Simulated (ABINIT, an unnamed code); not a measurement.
# K2Te (Fm-3m): G0W0 on several meshes in ABINIT, part 2 of 2

Aim: the GW shift of K2Te (Fm-3m) against the k mesh.

ABINIT 10.8.3; LDA and many-body steps on it, plane waves. Known limits of the many-body steps: not at the basis limit; no spin-orbit coupling; coarse k mesh.

So far. Step 4 (2×2×2): The gap on the mesh goes from 1.96 eV to 3.22 eV, a correction of +1.26 eV. Step 5 (Empty states on the mesh, 4×4×4 mesh, 120 bands): On this mesh the gap is 1.962 eV.

The database entry behind the starting cell differs from later determinations by our own check (0.1 to 0.3 % short, probably kX units), so it need not match the best structure at ambient conditions.

## (6) Screening, 4×4×4 mesh, 110 bands, screening to 114.3 eV

This step: RPA screening on LDA, plane waves, norm-conserving pseudopotentials.

Contents of run.abi:

```
acell 3*1.0 Angstrom
rprim 
  -0.000000000000 4.076000000000 4.076000000000
  4.076000000000 -0.000000000000 4.076000000000
  4.076000000000 4.076000000000 -0.000000000000
ntypat 2
znucl 19 52
natom 3
typat 1 1 2
xred 
  0.250000000000 0.250000000000 0.250000000000
  0.750000000000 0.750000000000 0.750000000000
  0.000000000000 0.000000000000 0.000000000000
pp_dirpath "pseudos"
pseudos "K.upf, Te.upf"
ecut 39
ngkpt 4 4 4
nshiftk 1
shiftk 0 0 0
kptopt 1
chksymbreak 0
istwfk *1
occopt 1
irdwfk 1
optdriver 3
nband 110
ecuteps 4.2
inclvkb 2
awtr 1
symchi 1
indata_prefix "in"
outdata_prefix "out"
tmpdata_prefix "tmp"
```

Launch:

```sh
$ OMP_NUM_THREADS=1 mpirun -n 4 abinit run.abi > log
```

Numbers of over 12 decimals in the logs are rounded to 6 here.

Output:

```text
.Version 10.8.3 of ABINIT. v10.8.2 released Aug 2026.

 Symmetries : space group Fm -3 m (#225); Bravais cF (face-center cubic)
[... echo of the input left out ...]
== DATASET  1 ==================================================================
-   mpi_nproc: 4, omp_nthreads: 1 (-1 if OMP is not activated)

--- !DatasetInfo
iteration_state: {dtset: 1, }
dimensions: {natom: 3, nkpt: 8, mband: 110, nsppol: 1, nspinor: 1, nspden: 1, mpw: 10777, }
cutoff_energies: {ecut:  39.0, pawecutdg:  -1.0, }
electrons: {nelect:   4.20000000E+01, charge:   0.00000000E+00, occopt:   1.00000000E+00, tsmear:   1.00000000E-02, }

 SCREENING: Calculation of the susceptibility and dielectric matrices

 Based on a program developped by R.W. Godby, V. Olevano, G. Onida, and L. Reining.
 Incorporated in ABINIT by V. Olevano, G.-M. Rignanese, and M. Torrent.
.Using double precision arithmetic ; gwpc =  8

[... cell and pseudopotentials left out ...]
--------------------------------------------------------------------------------

 ==== K-mesh for the wavefunctions ====
 Number of points in the irreducible wedge :     8
[... list of points left out ...]
 Together with 48 symmetry operations and time-reversal symmetry
 yields    64 points in the full Brillouin Zone.

 ==== Q-mesh for the screening function ====
 Number of points in the irreducible wedge :     8
[... list of points left out ...]
 Together with 48 symmetry operations and time-reversal symmetry
 yields    64 points in the full Brillouin Zone.

 setmesh: FFT mesh size selected  =    45x   45x   45
          total number of points  =        91125

 vcoul_init : cutoff-mode = AUXILIARY_FUNCTION
 q-points for optical limit:   1
     1)      0.000010    0.000020    0.000030

- screening: taking advantage of time-reversal symmetry
- Maximum band index for partially occupied states nbvw = 21
- Remaining bands to be divided among processors   nbcw = 89
- Number of bands treated by each node ~22

 Number of electrons calculated from density =   42.0000; Expected =   42.0000
 average of density, n =  0.045954
 r_s =    1.7319
 omega_plasma =   20.6783 [eV]

 calculating chi0 at frequencies [eV] :
  1    0.000000E+00    0.000000E+00
  2    0.000000E+00    2.067834E+01

--------------------------------------------------------------------------------
  q-point number  1        q = ( 0.000000, 0.000000, 0.000000) [r.l.u.]
--------------------------------------------------------------------------------
[... chi0 elements left out ...]
 For q-point:  0.000010 0.000020 0.000030
  dielectric constant =   3.3751
  dielectric constant without local fields =   4.3344

  Average fulfillment of the sum rule on Im[epsilon] for q-point    1 :     45.53  [%]
[... wings left out ...]
  q-point number  2        q = ( 0.250000, 0.000000, 0.000000) [r.l.u.]
--------------------------------------------------------------------------------
[... chi0 elements left out ...]
  Average fulfillment of the sum rule on Im[epsilon] for q-point    2 :     53.90  [%]

 [... 6 further q-points ...]
```

This step gave:

```yaml
eps_infinity_with_local_fields_on_this_mesh_along_the_program_s_q_direction: 3.375
the_same_without_local_fields: 4.334
plasma_frequency: 20.68 eV
plane_waves_in_the_screening_matrix: 339
```

## (7) 4×4×4

This step: G0W0 on LDA, plane waves, norm-conserving pseudopotentials.

Changes to run.abi since step 6:

```diff
@@ -24,8 +24,17 @@
 irdwfk 1
-optdriver 3
+optdriver 4
 nband 110
+gwcalctyp 0
+ecutsigx 39
+symsigma 1
+nkptgw 2
+kptgw 
+  0.5000000000 0.0000000000 0.0000000000
+  0.0000000000 0.0000000000 0.0000000000
+bdgw 
+  20 23
+  19 24
 ecuteps 4.2
-inclvkb 2
-awtr 1
-symchi 1
+irdscr 1
+ppmodel 1
 indata_prefix "in"
```

Output:

```text
.Version 10.8.3 of ABINIT. v10.8.2 released Aug 2026.

 Symmetries : space group Fm -3 m (#225); Bravais cF (face-center cubic)
[... echo of the input left out ...]
== DATASET  1 ==================================================================
-   mpi_nproc: 4, omp_nthreads: 1 (-1 if OMP is not activated)

--- !DatasetInfo
iteration_state: {dtset: 1, }
dimensions: {natom: 3, nkpt: 8, mband: 110, nsppol: 1, nspinor: 1, nspden: 1, mpw: 10777, }
cutoff_energies: {ecut:  39.0, pawecutdg:  -1.0, }
electrons: {nelect:   4.20000000E+01, charge:   0.00000000E+00, occopt:   1.00000000E+00, tsmear:   1.00000000E-02, }

 SIGMA: Calculation of the GW corrections

 Based on a program developped by R.W. Godby, V. Olevano, G. Onida, and L. Reining.
 Incorporated in ABINIT by V. Olevano, G.-M. Rignanese, and M. Torrent.
.Using double precision arithmetic ; gwpc =  8

[... cell and pseudopotentials left out ...]
--------------------------------------------------------------------------------

 ==== K-mesh for the wavefunctions ====
 Number of points in the irreducible wedge :     8
[... list of points left out ...]
 Together with 48 symmetry operations and time-reversal symmetry
 yields    64 points in the full Brillouin Zone.

 ==== Q-mesh for screening function ====
 Number of points in the irreducible wedge :     8
[... list of points left out ...]
 Together with 48 symmetry operations and time-reversal symmetry
 yields    64 points in the full Brillouin Zone.

 vcoul_init : cutoff-mode = AUXILIARY_FUNCTION
 q-points for optical limit:   1
     1)      0.000010    0.000020    0.000030
 setmesh: FFT mesh size selected  =    64x   64x   64
          total number of points  =       262144

 Number of electrons calculated from density =   42.0000; Expected =   42.0000
[...]
number of omega for Sigma on real axis              0
 max omega for Sigma on real axis  [eV]           0.00
 zcut for avoiding poles [eV]                     0.10

 EPSILON^-1 parameters (SCR file):
 dimension of the eps^-1 matrix on file            339
 dimension of the eps^-1 matrix used               339
 number of plane-waves for wavefunctions         10777
 number of bands                                   110
 number of q-points in IBZ                           8
 number of frequencies                               2
 number of real frequencies                          1
 number of imag frequencies                          1

 matrix elements of self-energy operator (all in [eV])

 Perturbative Calculation

--- !SelfEnergy_ee
iteration_state: {dtset: 1, }
kpoint     : [   0.500,    0.000,    0.000, ]
spin       : 1
KS_gap     :    3.786
QP_gap     :    5.375
Delta_QP_KS:    1.589
data: !SigmaeeData |
     Band     E0 <VxcDFT>   SigX SigC(E0)      Z dSigC/dE  Sig(E)    E-E0       E
       20   1.353 -11.595 -13.879   1.400   0.793  -0.262 -12.296  -0.701   0.652
       21   1.353 -11.595 -13.879   1.400   0.793  -0.262 -12.296  -0.701   0.652
       22   5.139  -7.532  -3.573  -2.883   0.825  -0.212  -6.644   0.888   6.027
[...]
--- !SelfEnergy_ee
iteration_state: {dtset: 1, }
kpoint     : [   0.000,    0.000,    0.000, ]
spin       : 1
KS_gap     :    2.020
QP_gap     :    3.404
Delta_QP_KS:    1.383
data: !SigmaeeData |
     Band     E0 <VxcDFT>   SigX SigC(E0)      Z dSigC/dE  Sig(E)    E-E0       E
[...]
23   6.207  -8.459  -3.664  -3.061   0.818  -0.222  -7.041   1.418   7.625
       24   6.207  -8.459  -3.664  -3.061   0.818  -0.222  -7.041   1.418   7.625

== END DATASET(S) ==============================================================
================================================================================

 -outvars: echo values of variables after computation  --------
           etotal      0.0000000000E+00
            nband         110
             nkpt           8
          spgroup         225
 [... the other variables as echoed above ...]

 Calculation completed.
```

This step gave:

```yaml
g0w0_gap_on_the_points_computed: 3.361 eV
starting_gap_on_the_mesh: 1.962 eV
k_of_the_valence_top: 0.5, 0, 0
k_of_the_conduction_bottom: 0, 0, 0
z_at_the_valence_top: 0.793
z_at_the_conduction_bottom: 0.833
least_direct_g0w0_gap_on_the_computed_points: 3.404 eV
```

Against G0W0 in ABINIT (2×2×2 mesh, 110 bands, screening to 114.3 eV, Godby-Needs plasmon pole), the gap moves by +0.141 eV.

## (8) Side by side

```
  run   mesh  bands  screening cutoff (eV)  DFT gap (eV)  gap on the mesh (eV)  direct (eV)  ε∞ used
2×2×2  2×2×2    110                  114.3         1.962                 3.220        3.269     4.80
4×4×4  4×4×4    110                  114.3         1.962                 3.361        3.404     3.38
```

## (9) Summary of results

* 2×2×2: 3.220 eV
* 4×4×4: 3.361 eV
* known limits: not at the basis limit; no spin-orbit coupling; coarse k mesh

What this shows: 4×4×4: +0.141 eV against 2×2×2. Bands and cutoff are finite, so the gap is not at the basis limit. The miss can reach some tenths of an eV and take either sign; the mesh is an error of its own. In the G0W0 runs levels were corrected at 2 k points alone, so a gap called «on the mesh» is the least over those, and an edge elsewhere would be missed. The 2×2×2 mesh is coarse for this cell, which bears on the long-range parts of exchange and screening. The many-body steps are scalar-relativistic: spin-orbit coupling is not in them.

[Paths, hosts, dates, memory and timing lines, banners, echoed tables and standing remarks are left out of the program output.]

[Logs are printed without paths, hosts, clocks, repeated set-up lines and the standing remarks that a program may print on its own settings, such as how far it seeks lower states.]

[Runs of the session that timed out or met a known fault of the program may be left out.]

[Hosts, paths, dates, database ids (printed as entryN), source tags and the programs' standing remarks are cut or masked in the printed files.]

[G0W0 gaps are taken among the corrected bands and points alone; a level outside them can change the order at an edge.]

[Where the unnamed code stands beside ABINIT at settings called matched, ABINIT's density can come from a denser mesh and the files from another edition; pairs whose starting gaps differed by over 0.03 eV were left out, so agreement reads better than it is.]
